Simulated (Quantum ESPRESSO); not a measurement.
# Simulated XPS, UPS and emission spectra of HgS

Wanted: projected DOS of HgS, weighted into photoemission and X-ray emission spectra, at several levels of theory.

Method: DFT, PBE, plane waves, ultrasoft GBRV pseudopotentials, scalar-relativistic, in the first sound run; inputs show where later runs differ, in Quantum ESPRESSO 7.5.

Report form: the programs' logs are mostly left out.

## (1) The starting structure

It takes space group P3_221 (No. 154, trigonal). The conventional cell has a = 4.145 Å, b = 4.145 Å, c = 9.496 Å, α = 90.00°, β = 90.00°, γ = 120.00°. Nearest to Hg lie 2 S at 2.37 Å. S has 2 Hg at 2.37 Å nearest. Farther neighbours and most contacts between anions are not listed.

## (2) The base run: self-consistent run

First the self-consistent run; potential, DOS and bands follow from it in later steps.

Input file scf.in:

```
&control
  calculation = 'scf'
  prefix = 'pes'
  outdir = './tmp'
  pseudo_dir = './pp'
  tprnfor = .true.
  tstress = .true.
/
&system
  ibrav = 0
  nat = 6
  ntyp = 2
  ecutwfc = 40.0
  ecutrho = 200.0
  occupations = 'smearing'
  nbnd = 43
  smearing = 'fd'
  degauss = 0.00147
/
&electrons
  conv_thr = 3.6e-08
  mixing_beta = 0.5
  electron_maxstep = 120
/
ATOMIC_SPECIES
Hg 200.5920 hg_pbe_v1.uspp.F.UPF
S 32.0600 s_pbe_v1.4.uspp.F.UPF
CELL_PARAMETERS angstrom
 4.145000000 0.000000000 0.000000000
 -2.072500000 3.589675299 0.000000000
 0.000000000 0.000000000 9.496000000
ATOMIC_POSITIONS crystal
Hg 0.280200000 0.280200000 0.000000000
Hg 0.000000000 0.719800000 0.333333333
Hg 0.719800000 0.000000000 0.666666667
S 0.511100000 0.511100000 0.500000000
S 0.000000000 0.488900000 0.833333333
S 0.488900000 0.000000000 0.166666667
K_POINTS automatic
6 6 4 0 0 0
```

Run with:

```
$ OMP_NUM_THREADS=1 mpirun -n 4 pw.x -nk 4 -in scf.in > scf.out
```

Run time: 18 s. Hardware: 4 MPI ranks of Arm Neoverse V2, shared host; 71 s of CPU time.

Numbers from this step:

| Property | Result |
| --- | --- |
| free energy | -5383.4765 eV |
| Fermi energy | 7.866 eV |
| pressure | 4.353 GPa |
| gap on the k-mesh | 1.425 eV |

At this level the gap is 1.42 eV on the k-mesh of the self-consistent run, which can miss the band edges.

## (3) The base run: levels for the DOS

The levels for the density of states are solved on the fixed potential, without another SCF cycle.

nscf.in, as its differences from scf.in of step 2:

```diff
@@ -1,3 +1,3 @@
 &control
-  calculation = 'scf'
+  calculation = 'nscf'
   prefix = 'pes'
@@ -5,4 +5,3 @@
   pseudo_dir = './pp'
-  tprnfor = .true.
-  tstress = .true.
+  verbosity = 'high'
 /
@@ -23,2 +22,3 @@
   electron_maxstep = 120
+  diago_full_acc = .true.
 /
@@ -39,2 +39,2 @@
 K_POINTS automatic
-6 6 4 0 0 0
+12 12 4 0 0 0
```

Run with:

```
$ OMP_NUM_THREADS=1 mpirun -n 4 pw.x -nk 4 -in nscf.in > nscf.out
```

The job ended after 51 s (4 MPI ranks).

This step gave:

| Quantity | Value |
| --- | --- |
| Fermi energy | 7.985 eV |

## (4) Projected DOS and spectra

projwfc.x splits the states by atom and shell, which the spectra need, since each shell has its own cross section.

Input file projwfc.in:

```
&projwfc
  prefix = 'pes'
  outdir = './tmp'
  filpdos = 'pes'
  ngauss = 0
  degauss = 0.00735
  DeltaE = 0.05
  Emin = -22.02
  Emax = 19.98
/
```

Run with:

```
$ OMP_NUM_THREADS=1 mpirun -n 4 projwfc.x -nk 4 -in projwfc.in > projwfc.out
```

It took 2.1 s on 4 MPI ranks.

This step gave:

| Item | Value |
| --- | --- |
| zero of energy | valence-band maximum |
| gap from the DOS mesh | 1.425 eV |
| share of occupied states in no projected shell | 0.0031 of the occupied states in the window |

The DOS has structure finer than the step of the table below, so its rows give means over 1 eV, whole bins alone (the curve runs from -13.6 to 10.1 eV). Peaks (eV: height): total -12.1: 6.74, -5.9: 35.4, -4.1: 8.66, -0.6: 6.00; Hg 5d -5.9: 34.6; S 3p -4.1: 2.96, -1.7: 4.05, -1.1: 4.07, -0.6: 4.71; S 3s -12.7: 4.38, -12.1: 4.86; Hg 6s -12.7: 0.486, -4.1: 2.91, 2.5: 1.34, 3.5: 1.25.

Table of DOS by E, zero at the valence-band maximum; means over each step; values in states/eV/cell:

| E (eV) | total | Hg 5d | S 3p | S 3s | Hg 6s | Hg 6p |
| --- | --- | --- | --- | --- | --- | --- |
| -13 | 3.07 | 0.367 | 0.0323 | 2.01 | 0.264 | 0.383 |
| -12 | 2.92 | 0.162 | 0.0185 | 2.07 | 0.0534 | 0.612 |
| -11 | 0 | 0 | 0 | 0 | 0 | 0 |
| -10 | 0 | 0 | 0 | 0 | 0 | 0 |
| -9 | 0 | 0 | 0 | 0 | 0 | 0 |
| -8 | 1.49 | 1.05 | 0.326 | 0.0143 | 0.0783 | 0.0158 |
| -7 | 8.76 | 7.23 | 1.04 | 0.164 | 0.118 | 0.183 |
| -6 | 19.4 | 18.6 | 0.454 | 0.159 | 0.0664 | 0.150 |
| -5 | 0.559 | 0.336 | 0.0810 | 0.0378 | 0.0793 | 0.0235 |
| -4 | 4.98 | 0.998 | 1.82 | 0.174 | 1.61 | 0.354 |
| -3 | 2.53 | 0.194 | 1.55 | 0.107 | 0.334 | 0.336 |
| -2 | 4.15 | 0.263 | 3.13 | 0.0787 | 0.199 | 0.450 |
| -1 | 4.75 | 0.374 | 3.73 | 0.0721 | 0.187 | 0.356 |
| 0 | 1.37 | 0.122 | 1.12 | 0.00752 | 0.0520 | 0.0553 |
| 1 | 0.0119 | 0.00122 | 0.00519 | 0.00183 | 0.00289 | 7.1e-4 |
| 2 | 1.51 | 0.0639 | 0.492 | 0.145 | 0.463 | 0.257 |
| 3 | 3.37 | 0.0988 | 1.08 | 0.224 | 1.07 | 0.624 |
| 4 | 2.69 | 0.0458 | 0.613 | 0.134 | 0.506 | 1.11 |
| 5 | 2.56 | 0.0148 | 0.323 | 0.0874 | 0.184 | 1.58 |
| 6 | 3.49 | 0.0237 | 0.467 | 0.0638 | 0.128 | 2.26 |
| 7 | 4.10 | 0.0302 | 0.560 | 0.0768 | 0.113 | 2.67 |
| 8 | 2.10 | 0.00679 | 0.138 | 0.0633 | 0.0394 | 0.801 |
| 9 | 3.21 | 0.00489 | 0.175 | 0.0738 | 0.0369 | 1.14 |

This run's widths, added to any smearing of the DOS itself: Gaussian 0.35 eV, Lorentzian 0.1 eV plus 0.03 an eV of depth. Table of intensity by binding energy, zero at the valence-band maximum; values in % of the maximum within 13 eV:

| binding energy (eV) | 21.2 eV | 60 eV | 1486.7 eV | 8047.8 eV |
| --- | --- | --- | --- | --- |
| -1.0 | 0.639 | 0.188 | 0.188 | 0.181 |
| -0.5 | 1.24 | 0.276 | 0.269 | 0.249 |
| 0.0 | 9.95 | 1.31 | 1.18 | 0.920 |
| 0.5 | 34.9 | 4.20 | 3.81 | 3.02 |
| 1.0 | 36.4 | 4.30 | 3.92 | 3.07 |
| 1.5 | 35.3 | 4.05 | 3.74 | 2.98 |
| 2.0 | 32.8 | 3.80 | 3.55 | 2.96 |
| 2.5 | 23.4 | 3.02 | 2.95 | 2.77 |
| 3.0 | 16.4 | 2.69 | 2.84 | 3.02 |
| 3.5 | 17.5 | 3.97 | 4.53 | 5.50 |
| 4.0 | 25.9 | 8.00 | 9.12 | 11.5 |
| 4.5 | 14.4 | 6.07 | 6.61 | 7.81 |
| 5.0 | 8.04 | 6.65 | 6.75 | 6.91 |
| 5.5 | 34.5 | 34.2 | 34.3 | 34.4 |
| 6.0 | 99.0 | 99.0 | 99.0 | 99.0 |
| 6.5 | 78.0 | 71.8 | 71.8 | 71.7 |
| 7.0 | 40.0 | 33.2 | 33.3 | 33.3 |
| 7.5 | 20.1 | 14.9 | 15.0 | 15.0 |
| 8.0 | 8.71 | 6.42 | 6.45 | 6.47 |
| 8.5 | 2.51 | 2.02 | 2.05 | 2.06 |
| 9.0 | 1.36 | 1.15 | 1.19 | 1.19 |
| 9.5 | 0.899 | 0.791 | 0.845 | 0.851 |
| 10.0 | 0.650 | 0.614 | 0.691 | 0.698 |
| 10.5 | 0.497 | 0.537 | 0.660 | 0.670 |
| 11.0 | 0.394 | 0.569 | 0.804 | 0.820 |
| 11.5 | - | 0.943 | 1.61 | 1.65 |
| 12.0 | - | 2.90 | 5.57 | 5.69 |
| 12.5 | - | 4.58 | 8.28 | 8.56 |
| 13.0 | - | 3.29 | 5.76 | 6.07 |
| 13.5 | - | 0.990 | 1.71 | 1.82 |

Maxima picked by a test of local sharpness, so broad peaks and shoulders can be missing; peaks within 0.45 eV of a curve's cut are left out. Valence peaks, by row:

| photon energy (eV) | binding energy (eV) | height (% of the maximum within 13 eV) | main shell | its share (%) |
| --- | --- | --- | --- | --- |
| 21.2 | 6.014 | 100 | Hg 5d | 95.06 |
| 21.2 | 4.064 | 26.58 | S 3p | 67.02 |
| 21.2 | 1.714 | 36.52 | S 3p | 91.74 |
| 21.2 | 0.664 | 38.65 | S 3p | 92.01 |
| 60 | 12.61 | 4.671 | S 3s | 52.25 |
| 60 | 6.014 | 100 | Hg 5d | 99.56 |
| 60 | 4.164 | 8.623 | Hg 5d | 84.67 |
| 1487 | 12.56 | 8.343 | S 3s | 71.2 |
| 1487 | 6.014 | 100 | Hg 5d | 99.38 |
| 1487 | 4.114 | 9.779 | Hg 5d | 74 |
| 8048 | 12.56 | 8.644 | S 3s | 65.31 |
| 8048 | 6.014 | 100 | Hg 5d | 99.36 |
| 8048 | 4.114 | 12.27 | Hg 5d | 58.97 |

The intensity has structure finer than the step of the table below, so its rows give means over 1 eV, whole bins alone (the curve runs from -13.6 to 1.46 eV). Peaks (eV: height): S K-beta -6.7: 28.8, -1.1: 100.0; S K-beta, E along x -6.7: 29.5, -1.6: 112; S K-beta, E along y -6.7: 29.5, -1.6: 112; S K-beta, E along z -7.4: 29.0, -0.7: 93.7; S L2,3 -12.5: 99.9.

Shapes are the site's partial DOS without matrix elements, which overweights lines from ligand s bands. Table of intensity by emission energy less the core level's binding energy, zero at the valence-band maximum; means over each step; values in % of the unpolarised maximum:

| emission energy less the core level's binding energy (eV) | S K-beta | S K-beta, E along x | S K-beta, E along y | S K-beta, E along z | S L2,3 |
| --- | --- | --- | --- | --- | --- |
| -13 | 1.16 | 1.32 | 1.33 | 0.840 | 62.4 |
| -12 | 1.21 | 1.31 | 1.31 | 1.01 | 66.1 |
| -11 | 1.09 | 1.05 | 1.05 | 1.17 | 6.49 |
| -10 | 1.56 | 1.41 | 1.41 | 1.86 | 1.90 |
| -9 | 3.08 | 2.52 | 2.52 | 4.19 | 1.02 |
| -8 | 11.4 | 8.00 | 8.00 | 18.3 | 1.47 |
| -7 | 25.0 | 23.7 | 23.7 | 27.5 | 5.63 |
| -6 | 18.5 | 18.8 | 18.8 | 18.0 | 5.74 |
| -5 | 16.7 | 16.5 | 16.5 | 16.9 | 2.37 |
| -4 | 45.3 | 41.1 | 41.1 | 53.8 | 6.09 |
| -3 | 54.2 | 52.0 | 52.0 | 58.7 | 4.07 |
| -2 | 87.3 | 96.9 | 96.9 | 68.2 | 3.08 |
| -1 | 97.7 | 103 | 103 | 86.9 | 2.76 |
| 0 | 43.9 | 46.8 | 46.8 | 38.3 | 0.457 |

Shapes are the site's partial DOS without matrix elements, which overweights lines from ligand s bands. Emission peaks, by row:

| line | energy (eV) | height (%) |
| --- | --- | --- |
| S K-beta | -6.714 | 28.83 |
| S K-beta | -3.914 | 49.85 |
| S K-beta | -1.164 | 100 |
| S K-beta, E along x | -6.714 | 29.65 |
| S K-beta, E along x | -3.964 | 44.17 |
| S K-beta, E along x | -1.614 | 112.3 |
| S K-beta, E along y | -6.714 | 29.66 |
| S K-beta, E along y | -3.964 | 44.16 |
| S K-beta, E along y | -1.614 | 112.3 |
| S K-beta, E along z | -7.464 | 29.05 |
| S K-beta, E along z | -3.864 | 61.55 |
| S K-beta, E along z | -0.764 | 93.81 |
| S L2,3 | -12.51 | 100 |
| S L2,3 | -6.864 | 7.08 |
| S L2,3 | -5.614 | 7.367 |
| S L2,3 | -4.014 | 7.456 |

The spectra weight each projected shell by its atomic cross section (Dirac–Hartree–Slater) and angular factor, for linear light with the analyser at 0° from the polarisation. Broadening, on top of any smearing of the DOS itself: a Gaussian of 0.35 eV and a Lorentzian of 0.1 eV plus 0.03 times the binding energy (full widths). Curves are cut 10 eV under the photon energy, above any shell that the free atom's threshold puts out of reach, or at the lower edge of the window: 11.1 eV at 21.2 eV, 13.7 eV at 60 eV, 13.7 eV at 1486.7 eV and 13.7 eV at 8047.8 eV. Dipole terms alone, which is rough above 3 keV; no background, satellites or final-state effects.

Share of each shell in the spectrum's area (%), by photon energy:

| shell | 21.2 eV | 60 eV | 1486.7 eV | 8047.8 eV |
| --- | --- | --- | --- | --- |
| Hg 5d | 51.8 | 92.2 | 88.7 | 88.1 |
| Hg 6s | 0.7 | 0.0 | 1.3 | 4.4 |
| Hg 6p | 1.8 | 0.1 | 0.4 | 1.1 |
| S 3s | 0.0 | 2.7 | 6.3 | 5.9 |
| S 3p | 45.8 | 4.9 | 3.3 | 0.4 |

## (5) The base run: bands

The bands are solved at chosen points on the fixed potential.

bands.in, as its differences from nscf.in of step 3:

```diff
@@ -1,3 +1,3 @@
 &control
-  calculation = 'nscf'
+  calculation = 'bands'
   prefix = 'pes'
@@ -38,3 +38,12 @@
 S 0.488900000 0.000000000 0.166666667
-K_POINTS automatic
-12 12 4 0 0 0
+K_POINTS crystal
+93
+ 0.00000000 0.00000000 0.00000000 1
+ 0.05000000 0.00000000 0.00000000 1
+ 0.10000000 0.00000000 0.00000000 1
+ 0.15000000 0.00000000 0.00000000 1
+ 0.20000000 0.00000000 0.00000000 1
+ 0.25000000 0.00000000 0.00000000 1
+ ! [... 85 more points ...]
+ 0.33333300 0.33333300 0.05000000 1
+ 0.33333300 0.33333300 0.00000000 1
```

Run with:

```
$ OMP_NUM_THREADS=1 mpirun -n 4 pw.x -nk 4 -in bands.in > bands.out
```

Wall time 70 s (4 MPI ranks).

This step gave:

```
gap on the path              : 1.425 eV
least direct gap on the path : 1.461 eV
valence top on path          : 1.00e-4 eV
```

Electronic bands along the path, in eV, zero at the valence-band maximum; v1 is the highest filled band, c1 the lowest empty one:

| point | v4 | v3 | v2 | v1 | c1 | c2 | c3 | c4 |
| --- | --- | --- | --- | --- | --- | --- | --- | --- |
| Γ | -1.44 | -0.36 | -0.04 | -0.04 | 1.43 | 3.36 | 3.36 | 4.88 |
| halfway | -1.56 | -1.13 | -0.55 | -0.27 | 2.38 | 3.11 | 3.77 | 3.94 |
| M | -2.05 | -1.11 | -0.75 | -0.67 | 1.76 | 3.00 | 3.01 | 3.41 |
| halfway | -1.82 | -1.24 | -0.95 | -0.94 | 2.04 | 2.83 | 3.50 | 4.29 |
| K | -2.63 | -1.35 | -0.83 | -0.83 | 2.44 | 2.76 | 2.76 | 5.58 |
| halfway | -1.55 | -1.20 | -1.08 | -0.27 | 2.79 | 2.96 | 3.59 | 4.51 |
| Γ | -1.44 | -0.36 | -0.04 | -0.04 | 1.43 | 3.36 | 3.36 | 4.88 |
| halfway | -1.30 | -0.21 | -0.09 | 0.00 | 1.68 | 3.04 | 3.15 | 4.77 |
| A | -1.33 | -0.11 | -0.04 | -0.04 | 2.33 | 2.33 | 3.00 | 4.80 |
| halfway | -1.53 | -0.92 | -0.70 | -0.30 | 2.50 | 2.92 | 3.55 | 4.15 |
| L | -1.83 | -1.77 | -0.75 | -0.70 | 2.04 | 2.69 | 3.15 | 4.05 |
| halfway | -2.18 | -1.93 | -1.11 | -0.52 | 2.45 | 2.73 | 3.67 | 4.01 |
| H | -2.05 | -1.97 | -1.97 | -0.60 | 2.73 | 3.38 | 3.38 | 4.93 |
| halfway | -1.52 | -1.01 | -0.82 | -0.51 | 2.64 | 2.85 | 3.64 | 4.65 |
| A | -1.33 | -0.11 | -0.04 | -0.04 | 2.33 | 2.33 | 3.00 | 4.80 |
| jump to L | -1.83 | -1.77 | -0.75 | -0.70 | 2.04 | 2.69 | 3.15 | 4.05 |
| halfway | -1.92 | -1.48 | -0.85 | -0.60 | 2.13 | 2.39 | 3.34 | 3.68 |
| M | -2.05 | -1.11 | -0.75 | -0.67 | 1.76 | 3.00 | 3.01 | 3.41 |
| jump to H | -2.05 | -1.97 | -1.97 | -0.60 | 2.73 | 3.38 | 3.38 | 4.93 |
| halfway | -2.27 | -1.61 | -1.47 | -0.56 | 2.63 | 2.79 | 3.25 | 5.19 |
| K | -2.63 | -1.35 | -0.83 | -0.83 | 2.44 | 2.76 | 2.76 | 5.58 |

At this level the gap is 1.42 eV on the path.

On this path the gap is indirect, 1.43 eV, with the valence top between Γ and A and the conduction bottom at Γ. The least direct gap is 1.46 eV.

## (6) With spin–orbit coupling: self-consistent run

This step: DFT, PBE, plane waves, norm-conserving PseudoDojo pseudopotentials, with spin-orbit coupling (Quantum ESPRESSO 7.5).

Spin–orbit coupling splits and shifts levels of heavy atoms, so the bands are solved again with spinors.

scf.in: that of step 2 with these lines changed.

```diff
@@ -12,8 +12,10 @@
   ntyp = 2
-  ecutwfc = 40.0
-  ecutrho = 200.0
+  ecutwfc = 66.0
+  ecutrho = 264.0
   occupations = 'smearing'
-  nbnd = 43
+  nbnd = 110
   smearing = 'fd'
   degauss = 0.00147
+  noncolin = .true.
+  lspinorb = .true.
 /
@@ -25,4 +27,4 @@
 ATOMIC_SPECIES
-Hg 200.5920 hg_pbe_v1.uspp.F.UPF
-S 32.0600 s_pbe_v1.4.uspp.F.UPF
+Hg 200.5920 Hg.upf
+S 32.0600 S.upf
 CELL_PARAMETERS angstrom
```

Run with:

```
$ OMP_NUM_THREADS=1 mpirun -n 4 pw.x -nk 4 -in scf.in > scf.out
```

Wall time 3.8 min (4 MPI ranks).

Numbers from this step:

```
free energy       : -14523.3028 eV
Fermi energy      : 9.505 eV
pressure          : 3.591 GPa
gap on the k-mesh : 1.399 eV
```

The run ends at a pressure of 3.59 GPa, with forces up to 0.23 eV/Å.

## (7) With spin–orbit coupling: levels for the DOS

nscf.in: that of step 3 with these lines changed.

```diff
@@ -11,8 +11,10 @@
   ntyp = 2
-  ecutwfc = 40.0
-  ecutrho = 200.0
+  ecutwfc = 66.0
+  ecutrho = 264.0
   occupations = 'smearing'
-  nbnd = 43
+  nbnd = 110
   smearing = 'fd'
   degauss = 0.00147
+  noncolin = .true.
+  lspinorb = .true.
 /
@@ -25,4 +27,4 @@
 ATOMIC_SPECIES
-Hg 200.5920 hg_pbe_v1.uspp.F.UPF
-S 32.0600 s_pbe_v1.4.uspp.F.UPF
+Hg 200.5920 Hg.upf
+S 32.0600 S.upf
 CELL_PARAMETERS angstrom
```

Run with:

```
$ OMP_NUM_THREADS=1 mpirun -n 4 pw.x -nk 4 -in nscf.in > nscf.out
```

Run time: 11 min. Hardware: 4 MPI ranks.

Numbers from this step:

| Quantity | Value |
| --- | --- |
| Fermi energy | 9.630 eV |

## (8) Projected DOS and spectra

Input file projwfc.in:

```
&projwfc
  prefix = 'pes'
  outdir = './tmp'
  filpdos = 'pes'
  ngauss = 0
  degauss = 0.00588
  DeltaE = 0.05
  Emin = -20.37
  Emax = 21.63
/
```

Run with:

```
$ OMP_NUM_THREADS=1 mpirun -n 4 projwfc.x -nk 4 -in projwfc.in > projwfc.out
```

Run time: 7.7 s. Hardware: 4 MPI ranks; 32 s of CPU time.

Numbers from this step:

```yaml
gap_from_the_dos_mesh: 1.39 eV
share_of_occupied_states_in_no_projected_shell: 0.0099 of the occupied states in the window
```

This run's widths, added to any smearing of the DOS itself: Gaussian 0.1 eV, Lorentzian 0.2 eV plus 0.03 an eV of depth. Intensity against binding energy, zero at the valence-band maximum; values in % of the maximum within 13 eV:

| binding energy (eV) | 21.2 eV | 40.8 eV | 1253.6 eV | 1486.7 eV | 9251.7 eV |
| --- | --- | --- | --- | --- | --- |
| -1 | 1.68 | 0.418 | 0.505 | 0.483 | 0.461 |
| 0 | 14.8 | 1.62 | 2.36 | 2.15 | 1.74 |
| 1 | 56.1 | 4.87 | 7.77 | 6.92 | 5.38 |
| 2 | 56.0 | 4.74 | 7.81 | 6.95 | 5.65 |
| 3 | 30.8 | 4.69 | 6.75 | 6.30 | 6.61 |
| 4 | 46.9 | 17.3 | 21.4 | 20.8 | 26.2 |
| 5 | 54.6 | 55.8 | 56.0 | 56.0 | 56.3 |
| 6 | 60.8 | 56.4 | 56.9 | 56.8 | 56.8 |
| 7 | 69.1 | 71.8 | 71.8 | 71.8 | 71.8 |
| 8 | 35.5 | 32.6 | 33.1 | 33.0 | 33.0 |
| 9 | 4.35 | 4.07 | 4.24 | 4.22 | 4.23 |
| 10 | 1.70 | 1.66 | 1.95 | 1.91 | 1.94 |
| 11 | 0.961 | 1.22 | 2.01 | 1.91 | 1.98 |
| 12 | - | 3.87 | 11.4 | 10.5 | 10.9 |
| 13 | - | 5.00 | 12.5 | 11.6 | 12.8 |
| 14 | - | 0.799 | 1.69 | 1.59 | 1.74 |
| 15 | - | 0.380 | 0.666 | 0.631 | 0.673 |

Spectra as before, but with a recipe of its own (widths, and in some runs the light), which changes peak heights and what is resolved: Gaussian 0.1 eV, Lorentzian 0.2 eV plus 0.03 times the binding energy, linear light, analyser at 0°, Fermi edge at 20 K; some photon energies differ too.

The two runs compared:

| quantity | this run | base run | difference |
| --- | --- | --- | --- |
| gap from the DOS mesh (eV) | 1.39 | 1.425 | -0.0350 |

The two runs differ clearly in the gap from the DOS mesh: 1.39 eV against 1.43 eV.

## (9) With spin–orbit coupling: bands

bands.in: that of step 5 with these lines changed.

```diff
@@ -11,8 +11,10 @@
   ntyp = 2
-  ecutwfc = 40.0
-  ecutrho = 200.0
+  ecutwfc = 66.0
+  ecutrho = 264.0
   occupations = 'smearing'
-  nbnd = 43
+  nbnd = 110
   smearing = 'fd'
   degauss = 0.00147
+  noncolin = .true.
+  lspinorb = .true.
 /
@@ -25,4 +27,4 @@
 ATOMIC_SPECIES
-Hg 200.5920 hg_pbe_v1.uspp.F.UPF
-S 32.0600 s_pbe_v1.4.uspp.F.UPF
+Hg 200.5920 Hg.upf
+S 32.0600 S.upf
 CELL_PARAMETERS angstrom
```

Run with:

```
$ OMP_NUM_THREADS=1 mpirun -n 4 pw.x -nk 4 -in bands.in > bands.out
```

Run time: 2.5 min. Hardware: 4 MPI ranks.

The run was cut off at its time limit.

## (10) With LDA: self-consistent run

This step: DFT, LDA, plane waves, ultrasoft GBRV pseudopotentials, scalar-relativistic (Quantum ESPRESSO 7.5).

The run is repeated with LDA on the same cell, to see how much the levels hang on the functional.

scf.in: that of step 6 with these lines changed.

```diff
@@ -12,10 +12,8 @@
   ntyp = 2
-  ecutwfc = 66.0
-  ecutrho = 264.0
+  ecutwfc = 40.0
+  ecutrho = 200.0
   occupations = 'smearing'
-  nbnd = 110
+  nbnd = 43
   smearing = 'fd'
   degauss = 0.00147
-  noncolin = .true.
-  lspinorb = .true.
 /
@@ -27,4 +25,4 @@
 ATOMIC_SPECIES
-Hg 200.5920 Hg.upf
-S 32.0600 S.upf
+Hg 200.5920 hg_lda_v1.uspp.F.UPF
+S 32.0600 s_lda_v1.4.uspp.F.UPF
 CELL_PARAMETERS angstrom
```

Run with:

```
$ OMP_NUM_THREADS=1 mpirun -n 4 pw.x -nk 4 -in scf.in > scf.out
```

The job ended after 16 s (4 MPI ranks).

Numbers from this step:

* free energy: -5372.6046 eV
* Fermi energy: 7.531 eV
* pressure: -1.582 GPa
* gap on the k-mesh: 1.300 eV

At this level the gap is 1.30 eV on the k-mesh of the self-consistent run, which can miss the band edges.

## (11) With LDA: levels for the DOS

nscf.in: that of step 7 with these lines changed.

```diff
@@ -11,10 +11,8 @@
   ntyp = 2
-  ecutwfc = 66.0
-  ecutrho = 264.0
+  ecutwfc = 40.0
+  ecutrho = 200.0
   occupations = 'smearing'
-  nbnd = 110
+  nbnd = 43
   smearing = 'fd'
   degauss = 0.00147
-  noncolin = .true.
-  lspinorb = .true.
 /
@@ -27,4 +25,4 @@
 ATOMIC_SPECIES
-Hg 200.5920 Hg.upf
-S 32.0600 S.upf
+Hg 200.5920 hg_lda_v1.uspp.F.UPF
+S 32.0600 s_lda_v1.4.uspp.F.UPF
 CELL_PARAMETERS angstrom
```

Run with:

```
$ OMP_NUM_THREADS=1 mpirun -n 4 pw.x -nk 4 -in nscf.in > nscf.out
```

Run time: 57 s. Hardware: 4 MPI ranks; 3.8 min of CPU time.

Numbers from this step:

```
Fermi energy : 7.601 eV
```

## (12) Projected DOS and spectra

Input file projwfc.in:

```
&projwfc
  prefix = 'pes'
  outdir = './tmp'
  filpdos = 'pes'
  ngauss = 0
  degauss = 0.00735
  DeltaE = 0.05
  Emin = -22.4
  Emax = 19.6
/
```

Run with:

```
$ OMP_NUM_THREADS=1 mpirun -n 4 projwfc.x -nk 4 -in projwfc.in > projwfc.out
```

Run time: 2 s. Hardware: 4 MPI ranks.

Numbers from this step:

| Item | Value |
| --- | --- |
| gap from the DOS mesh | 1.301 eV |
| share of occupied states in no projected shell | 0.0031 of the occupied states in the window |

Side by side:

| quantity | this run | base run | difference |
| --- | --- | --- | --- |
| gap from the DOS mesh (eV) | 1.301 | 1.425 | -0.124 |

One result that differs is the gap from the DOS mesh, 1.30 eV against 1.43 eV.

(Continued in part 2 of 2.)

[Logs are printed without paths, hosts, clocks, repeated set-up lines and the standing remarks that a program may print on its own settings, such as how far it seeks lower states.]

[Hosts, paths, dates, database ids (printed as entryN), source tags and the programs' standing remarks are cut or masked in the printed files.]

[Maps of the electrostatic potential energy from the unnamed code leave out the sawtooth potential of an applied field or a dipole correction, so their vacuum need not be flat; work functions include it.]

[Peak lists hold at most the 14 tallest peaks of each spectrum; further lines can be left out.]
